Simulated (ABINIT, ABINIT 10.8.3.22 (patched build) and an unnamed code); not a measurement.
# K2S (Fm-3m): one GW calculation in two programs

Aim: repeat a many-body step on K2S (Fm-3m) in a second program.

Main program and level: ABINIT 10.8.3.22 (patched build) and the unnamed code; PBE and many-body steps on it, plane waves.

**1. Set-up**

Symmetry: Fm-3m, No. 225, cubic system. The conventional cell has a = 7.391 Å, b = 7.391 Å, c = 7.391 Å, α = 90.00°, β = 90.00°, γ = 90.00°. Nearest to K lie 4 S at 3.20 Å. S has 8 K at 3.20 Å nearest. Farther neighbours and most contacts between anions are not listed.

As a file:

```cif
data_structure
_symmetry_space_group_name_H-M 'Fm-3m'
_symmetry_Int_Tables_number 225
_cell_length_a 7.3910
_cell_length_b 7.3910
_cell_length_c 7.3910
_cell_angle_alpha 90.000
_cell_angle_beta 90.000
_cell_angle_gamma 90.000
_cell_volume 403.75
loop_
_atom_site_label
_atom_site_type_symbol
_atom_site_symmetry_multiplicity
_atom_site_Wyckoff_symbol
_atom_site_fract_x
_atom_site_fract_y
_atom_site_fract_z
_atom_site_occupancy
K1 K 8 c 0.25000 0.75000 0.75000 1
S1 S 4 a 0.00000 0.00000 0.00000 1
```

The cell and positions come from the Crystallography Open Database and are kept as given unless a step says otherwise.

**2. Empty states on the mesh, 2×2×2 mesh, 192 bands**

This step: ABINIT 10.8.3.22 (patched build); DFT, PBE, plane waves, norm-conserving pseudopotentials.

The sums over transitions need many empty states on a uniform mesh; this step solves for them.

Contents of run.abi:

```
acell 3*1.0 Angstrom
rprim 
  -0.000000000000 3.695500000000 3.695500000000
  3.695500000000 -0.000000000000 3.695500000000
  3.695500000000 3.695500000000 -0.000000000000
ntypat 2
znucl 19 16
natom 3
typat 1 1 2
xred 
  0.250000000000 0.250000000000 0.250000000000
  0.750000000000 0.750000000000 0.750000000000
  0.000000000000 0.000000000000 0.000000000000
pp_dirpath "pseudos"
pseudos "K.upf, S.upf"
ecut 33
ngkpt 2 2 2
nshiftk 1
shiftk 0 0 0
kptopt 1
chksymbreak 0
iscf -2
irdden 1
istwfk *1
nband 192
nbdbuf 16
tolwfr 1e-09
nstep 60
prtvol 0
indata_prefix "in"
outdata_prefix "out"
tmpdata_prefix "tmp"
```

The run is started by

```
> abinit run.abi > log
```

Numbers of over 12 decimals in the logs are rounded to 6 here.

The log of the run:

```text
.Version 10.8.3.22 of ABINIT. v10.8.2 released Aug 2026.

 Symmetries : space group Fm -3 m (#225); Bravais cF (face-center cubic)
[... echo of the input left out ...]
== DATASET  1 ==================================================================
-   mpi_nproc: 1, omp_nthreads: -1 (-1 if OMP is not activated)

--- !DatasetInfo
iteration_state: {dtset: 1, }
dimensions: {natom: 3, nkpt: 3, mband: 192, nsppol: 1, nspinor: 1, nspden: 1, mpw: 6218, }
cutoff_energies: {ecut:  33.0, pawecutdg:  -1.0, }
[...]
2.81876    2.84835    2.84835    2.84835    2.87367    2.87367    2.87367    2.88379
   2.88379    2.93826    2.93826    2.93941    2.93941    2.93941    3.04714    3.05226
 prteigrs : prtvol=0 or 1, do not print more k-points.

== END DATASET(S) ==============================================================
================================================================================

 -outvars: echo values of variables after computation  --------
            nband         192
             nkpt           3
          spgroup         225
 [... the other variables as echoed above ...]

 Calculation completed.
```

Run time: 1.8 min. Hardware: 1 MPI rank of Arm Neoverse V2, shared host; peak memory 0.14 GiB.

This step gave:

- gap: 2.395 eV
- k of the valence top: 0.5, 0.5, 0
- k of the conduction bottom: 0, 0, 0
- least direct gap: 2.597 eV
- k points computed: 3
- lowest point of the top converged band, above the valence top: 73.9178 eV

On this mesh the gap is 2.395 eV.

The density comes from a self-consistent run that is not shown.

**3. Screening, 2×2×2 mesh, 78 bands, screening to 114.3 eV**

The RPA dielectric matrix is built and inverted for each q.

This step: RPA screening on PBE, plane waves, norm-conserving pseudopotentials.

Changes to run.abi since step 2:

```diff
@@ -21,10 +21,11 @@
 chksymbreak 0
-iscf -2
-irdden 1
 istwfk *1
-nband 192
-nbdbuf 16
-tolwfr 1e-09
-nstep 60
-prtvol 0
+occopt 1
+irdwfk 1
+optdriver 3
+nband 78
+ecuteps 4.2
+inclvkb 2
+awtr 1
+symchi 1
 indata_prefix "in"
```

The run is started by

```
> abinit run.abi > log
```

The log of the run:

```text
.Version 10.8.3.22 of ABINIT. v10.8.2 released Aug 2026.

 Symmetries : space group Fm -3 m (#225); Bravais cF (face-center cubic)
[... echo of the input left out ...]
== DATASET  1 ==================================================================
-   mpi_nproc: 1, omp_nthreads: -1 (-1 if OMP is not activated)

--- !DatasetInfo
iteration_state: {dtset: 1, }
dimensions: {natom: 3, nkpt: 3, mband: 78, nsppol: 1, nspinor: 1, nspden: 1, mpw: 6218, }
cutoff_energies: {ecut:  33.0, pawecutdg:  -1.0, }
electrons: {nelect:   2.40000000E+01, charge:   0.00000000E+00, occopt:   1.00000000E+00, tsmear:   1.00000000E-02, }

 SCREENING: Calculation of the susceptibility and dielectric matrices

 Based on a program developped by R.W. Godby, V. Olevano, G. Onida, and L. Reining.
 Incorporated in ABINIT by V. Olevano, G.-M. Rignanese, and M. Torrent.
.Using double precision arithmetic ; gwpc =  8

[... cell and pseudopotentials left out ...]
--------------------------------------------------------------------------------

 ==== K-mesh for the wavefunctions ====
 Number of points in the irreducible wedge :     3
[... list of points left out ...]
 Together with 48 symmetry operations and time-reversal symmetry
 yields     8 points in the full Brillouin Zone.

 ==== Q-mesh for the screening function ====
 Number of points in the irreducible wedge :     3
[... list of points left out ...]
 Together with 48 symmetry operations and time-reversal symmetry
 yields     8 points in the full Brillouin Zone.

 setmesh: FFT mesh size selected  =    36x   36x   36
          total number of points  =        46656

 vcoul_init : cutoff-mode = AUXILIARY_FUNCTION
 q-points for optical limit:   1
     1)      0.000010    0.000020    0.000030

- screening: taking advantage of time-reversal symmetry
- Maximum band index for partially occupied states nbvw = 12
- Remaining bands to be divided among processors   nbcw = 66
- Number of bands treated by each node ~66

 Number of electrons calculated from density =   24.0000; Expected =   24.0000
 average of density, n =  0.035234
 r_s =    1.8923
 omega_plasma =   18.1067 [eV]

 calculating chi0 at frequencies [eV] :
  1    0.000000E+00    0.000000E+00
  2    0.000000E+00    1.810665E+01

--------------------------------------------------------------------------------
  q-point number  1        q = ( 0.000000, 0.000000, 0.000000) [r.l.u.]
--------------------------------------------------------------------------------
[... chi0 elements left out ...]
 For q-point:  0.000010 0.000020 0.000030
  dielectric constant =   3.4050
  dielectric constant without local fields =   4.1721

  Average fulfillment of the sum rule on Im[epsilon] for q-point    1 :     57.35  [%]
[... wings left out ...]
  q-point number  2        q = ( 0.500000, 0.000000, 0.000000) [r.l.u.]
--------------------------------------------------------------------------------
[... chi0 elements left out ...]
  Average fulfillment of the sum rule on Im[epsilon] for q-point    2 :     64.40  [%]

 [... 1 further q-points ...]
```

Run time: 12 s. Hardware: 1 MPI rank; peak memory 0.29 GiB.

This step gave:

```yaml
eps_infinity_with_local_fields_on_this_mesh_along_the_program_s_q_direction: 3.405
the_same_without_local_fields: 4.172
plasma_frequency: 18.11 eV
plane_waves_in_the_screening_matrix: 283
```

Local fields lower ε∞ by 18 %. On a Γ-centred mesh this coarse the value itself is usually too large, while a short band sum pulls it down.

**4. ABINIT, norm-conserving, Godby-Needs plasmon pole**

The self-energy is evaluated for the states that the input lists, and the levels follow from it, in one-shot runs by the linearised quasiparticle equation.

This step: G0W0 on PBE, plane waves, norm-conserving pseudopotentials.

Changes to run.abi since step 3:

```diff
@@ -24,8 +24,17 @@
 irdwfk 1
-optdriver 3
+optdriver 4
 nband 78
+gwcalctyp 0
+ecutsigx 33
+symsigma 1
+nkptgw 2
+kptgw 
+  0.5000000000 0.5000000000 0.0000000000
+  0.0000000000 0.0000000000 0.0000000000
+bdgw 
+  11 14
+  10 15
 ecuteps 4.2
-inclvkb 2
-awtr 1
-symchi 1
+irdscr 1
+ppmodel 1
 indata_prefix "in"
```

The run is started by

```
> abinit run.abi > log
```

The log of the run:

```text
.Version 10.8.3.22 of ABINIT. v10.8.2 released Aug 2026.

 Symmetries : space group Fm -3 m (#225); Bravais cF (face-center cubic)
[... echo of the input left out ...]
== DATASET  1 ==================================================================
-   mpi_nproc: 1, omp_nthreads: -1 (-1 if OMP is not activated)

--- !DatasetInfo
iteration_state: {dtset: 1, }
dimensions: {natom: 3, nkpt: 3, mband: 78, nsppol: 1, nspinor: 1, nspden: 1, mpw: 6218, }
cutoff_energies: {ecut:  33.0, pawecutdg:  -1.0, }
electrons: {nelect:   2.40000000E+01, charge:   0.00000000E+00, occopt:   1.00000000E+00, tsmear:   1.00000000E-02, }

 SIGMA: Calculation of the GW corrections

 Based on a program developped by R.W. Godby, V. Olevano, G. Onida, and L. Reining.
 Incorporated in ABINIT by V. Olevano, G.-M. Rignanese, and M. Torrent.
.Using double precision arithmetic ; gwpc =  8

[... cell and pseudopotentials left out ...]
--------------------------------------------------------------------------------

 ==== K-mesh for the wavefunctions ====
 Number of points in the irreducible wedge :     3
[... list of points left out ...]
 Together with 48 symmetry operations and time-reversal symmetry
 yields     8 points in the full Brillouin Zone.

 ==== Q-mesh for screening function ====
 Number of points in the irreducible wedge :     3
[... list of points left out ...]
 Together with 48 symmetry operations and time-reversal symmetry
 yields     8 points in the full Brillouin Zone.

 vcoul_init : cutoff-mode = AUXILIARY_FUNCTION
 q-points for optical limit:   1
     1)      0.000010    0.000020    0.000030
 setmesh: FFT mesh size selected  =    54x   54x   54
          total number of points  =       157464

 Number of electrons calculated from density =   24.0000; Expected =   24.0000
 average of density, n =  0.035234
 r_s =    1.8923
 omega_plasma =   18.1067 [eV]

 === KS Band Gaps ===
  >>>> For spin  1
   Minimum direct gap =   2.5968 [eV], located at k-point      :   0.0000  0.0000  0.0000
   Fundamental gap    =   2.3953 [eV], Top of valence bands at :   0.5000  0.5000  0.0000
                                       Bottom of conduction at :   0.0000  0.0000  0.0000
 SIGMA fundamental parameters:
 PLASMON POLE MODEL  1
 number of plane-waves for SigmaX                 6183
 number of plane-waves for SigmaC and W            283
 number of plane-waves for wavefunctions          6183
 number of bands                                    78
 number of independent spin polarizations            1
 number of spinorial components                      1
 number of k-points in IBZ                           3
 number of q-points in IBZ                           3
 number of symmetry operations                      48
 number of k-points in BZ                            8
 number of q-points in BZ                            8
 number of frequencies for dSigma/dE                 9
 frequency step for dSigma/dE [eV]                0.25
 number of omega for Sigma on real axis              0
 max omega for Sigma on real axis  [eV]           0.00
 zcut for avoiding poles [eV]                     0.10

 EPSILON^-1 parameters (SCR file):
 dimension of the eps^-1 matrix on file            283
 dimension of the eps^-1 matrix used               283
 number of plane-waves for wavefunctions          6183
 number of bands                                    78
 number of q-points in IBZ                           3
 number of frequencies                               2
 number of real frequencies                          1
 number of imag frequencies                          1

 matrix elements of self-energy operator (all in [eV])

 Perturbative Calculation

--- !SelfEnergy_ee
iteration_state: {dtset: 1, }
kpoint     : [   0.500,    0.500,    0.000, ]
spin       : 1
KS_gap     :    3.516
QP_gap     :    4.869
Delta_QP_KS:    1.353
data: !SigmaeeData |
     Band     E0 <VxcDFT>   SigX SigC(E0)      Z dSigC/dE  Sig(E)    E-E0       E
       11   1.680 -12.042 -15.038   1.995   0.786  -0.271 -12.829  -0.787   0.893
       12   1.680 -12.042 -15.038   1.995   0.786  -0.271 -12.829  -0.787   0.893
       13   5.196  -5.893  -2.507  -2.716   0.846  -0.182  -5.327   0.567   5.763
       14   6.983  -8.456  -3.827  -2.925   0.837  -0.195  -7.030   1.426   8.408

--- !SelfEnergy_ee
iteration_state: {dtset: 1, }
kpoint     : [   0.000,    0.000,    0.000, ]
spin       : 1
KS_gap     :    2.597
QP_gap     :    3.940
Delta_QP_KS:    1.343
data: !SigmaeeData |
     Band     E0 <VxcDFT>   SigX SigC(E0)      Z dSigC/dE  Sig(E)    E-E0       E
       10   1.479 -11.640 -14.598   1.975   0.787  -0.270 -12.414  -0.774   0.705
       11   1.479 -11.640 -14.598   1.975   0.787  -0.270 -12.414  -0.774   0.705
       12   1.479 -11.640 -14.598   1.975   0.787  -0.270 -12.414  -0.774   0.705
       13   4.075  -6.259  -2.801  -2.782   0.842  -0.187  -5.690   0.569   4.645
       14   7.147  -8.988  -4.067  -2.881   0.836  -0.196  -7.282   1.705   8.853
       15   7.147  -8.988  -4.067  -2.881   0.836  -0.196  -7.282   1.705   8.853

== END DATASET(S) ==============================================================
================================================================================

 -outvars: echo values of variables after computation  --------
           etotal      0.0000000000E+00
            nband          78
             nkpt           3
          spgroup         225
 [... the other variables as echoed above ...]

 Calculation completed.
```

Elapsed: 11 s, on 1 MPI rank; peak memory 0.31 GiB.

Numbers from this step:

| Property | Result |
| --- | --- |
| G0W0 gap on the points computed | 3.752 eV |
| starting gap on the mesh | 2.395 eV |
| k of the valence top | 0.5, 0.5, 0 |
| k of the conduction bottom | 0, 0, 0 |
| Z at the valence top | 0.786 |
| Z at the conduction bottom | 0.842 |
| least direct G0W0 gap on the computed points | 3.940 eV |

The gap on the mesh goes from 2.40 eV to 3.75 eV, a correction of +1.36 eV.

**5. Screening, 2×2×2 mesh, 78 bands, screening to 114.3 eV**

This step: RPA screening on PBE, plane waves, norm-conserving pseudopotentials.

Changes to run.abi since step 4:

```diff
@@ -24,17 +24,14 @@
 irdwfk 1
-optdriver 4
+optdriver 3
 nband 78
-gwcalctyp 0
-ecutsigx 33
-symsigma 1
-nkptgw 2
-kptgw 
-  0.5000000000 0.5000000000 0.0000000000
-  0.0000000000 0.0000000000 0.0000000000
-bdgw 
-  11 14
-  10 15
 ecuteps 4.2
-irdscr 1
-ppmodel 1
+inclvkb 2
+awtr 1
+symchi 1
+gwcalctyp 2
+nfreqre 16
+freqremax 40 eV
+nfreqim 8
+spmeth 1
+nomegasf 120
 indata_prefix "in"
```

The run is started by

```
> abinit run.abi > log
```

The log of the run:

```text
.Version 10.8.3.22 of ABINIT. v10.8.2 released Aug 2026.

 Symmetries : space group Fm -3 m (#225); Bravais cF (face-center cubic)
[... echo of the input left out ...]
== DATASET  1 ==================================================================
-   mpi_nproc: 1, omp_nthreads: -1 (-1 if OMP is not activated)

--- !DatasetInfo
iteration_state: {dtset: 1, }
dimensions: {natom: 3, nkpt: 3, mband: 78, nsppol: 1, nspinor: 1, nspden: 1, mpw: 6218, }
cutoff_energies: {ecut:  33.0, pawecutdg:  -1.0, }
electrons: {nelect:   2.40000000E+01, charge:   0.00000000E+00, occopt:   1.00000000E+00, tsmear:   1.00000000E-02, }

 SCREENING: Calculation of the susceptibility and dielectric matrices

 Based on a program developped by R.W. Godby, V. Olevano, G. Onida, and L. Reining.
 Incorporated in ABINIT by V. Olevano, G.-M. Rignanese, and M. Torrent.
.Using double precision arithmetic ; gwpc =  8

[... cell and pseudopotentials left out ...]
--------------------------------------------------------------------------------

 ==== K-mesh for the wavefunctions ====
 Number of points in the irreducible wedge :     3
[... list of points left out ...]
 Together with 48 symmetry operations and time-reversal symmetry
 yields     8 points in the full Brillouin Zone.

 ==== Q-mesh for the screening function ====
 Number of points in the irreducible wedge :     3
[... list of points left out ...]
 Together with 48 symmetry operations and time-reversal symmetry
 yields     8 points in the full Brillouin Zone.

 setmesh: FFT mesh size selected  =    36x   36x   36
          total number of points  =        46656

 vcoul_init : cutoff-mode = AUXILIARY_FUNCTION
 q-points for optical limit:   1
     1)      0.000010    0.000020    0.000030

- screening: taking advantage of time-reversal symmetry
- Maximum band index for partially occupied states nbvw = 12
- Remaining bands to be divided among processors   nbcw = 66
- Number of bands treated by each node ~66

 Number of electrons calculated from density =   24.0000; Expected =   24.0000
 average of density, n =  0.035234
 r_s =    1.8923
 omega_plasma =   18.1067 [eV]

 calculating chi0 at frequencies [eV] :
  1    0.000000E+00    0.000000E+00
  2    2.666667E+00    0.000000E+00
  3    5.333333E+00    0.000000E+00
[...]
23    0.000000E+00    4.611449E+01
 24    0.000000E+00    6.492970E+01

--------------------------------------------------------------------------------
  q-point number  1        q = ( 0.000000, 0.000000, 0.000000) [r.l.u.]
--------------------------------------------------------------------------------
[... chi0 elements left out ...]
  [... further frequencies ...]

 No. of calculated frequencies >  15, stop printing
 For q-point:  0.000010 0.000020 0.000030
  dielectric constant =   3.4138
  dielectric constant without local fields =   4.1842

  Average fulfillment of the sum rule on Im[epsilon] for q-point    1 :     57.35  [%]
[... wings left out ...]
  q-point number  2        q = ( 0.500000, 0.000000, 0.000000) [r.l.u.]
--------------------------------------------------------------------------------
[... chi0 elements left out ...]
  [... further frequencies ...]

 No. of calculated frequencies >  15, stop printing
  Average fulfillment of the sum rule on Im[epsilon] for q-point    2 :     64.40  [%]

 [... 1 further q-points ...]
```

Run time: 16 s. Hardware: 1 MPI rank; peak memory 0.46 GiB.

Numbers from this step:

```
ε∞ with local fields, on this mesh, along the program's q direction : 3.414
the same without local fields                                       : 4.184
plasma frequency                                                    : 18.11 eV
plane waves in the screening matrix                                 : 283
```

(Continued in part 2 of 2.)

[Paths, hosts, dates, memory and timing lines, banners, echoed tables and standing remarks are left out of the program output.]

[Logs are printed without paths, hosts, clocks, repeated set-up lines and the standing remarks that a program may print on its own settings, such as how far it seeks lower states.]

[Runs of the session that timed out or met a known fault of the program may be left out.]

[Hosts, paths, dates, database ids (printed as entryN), source tags and the programs' standing remarks are cut or masked in the printed files.]

[G0W0 gaps are taken among the corrected bands and points alone; a level outside them can change the order at an edge.]

[Where the unnamed code stands beside ABINIT at settings called matched, ABINIT's density can come from a denser mesh and the files from another edition; pairs whose starting gaps differed by over 0.03 eV were left out, so agreement reads better than it is.]
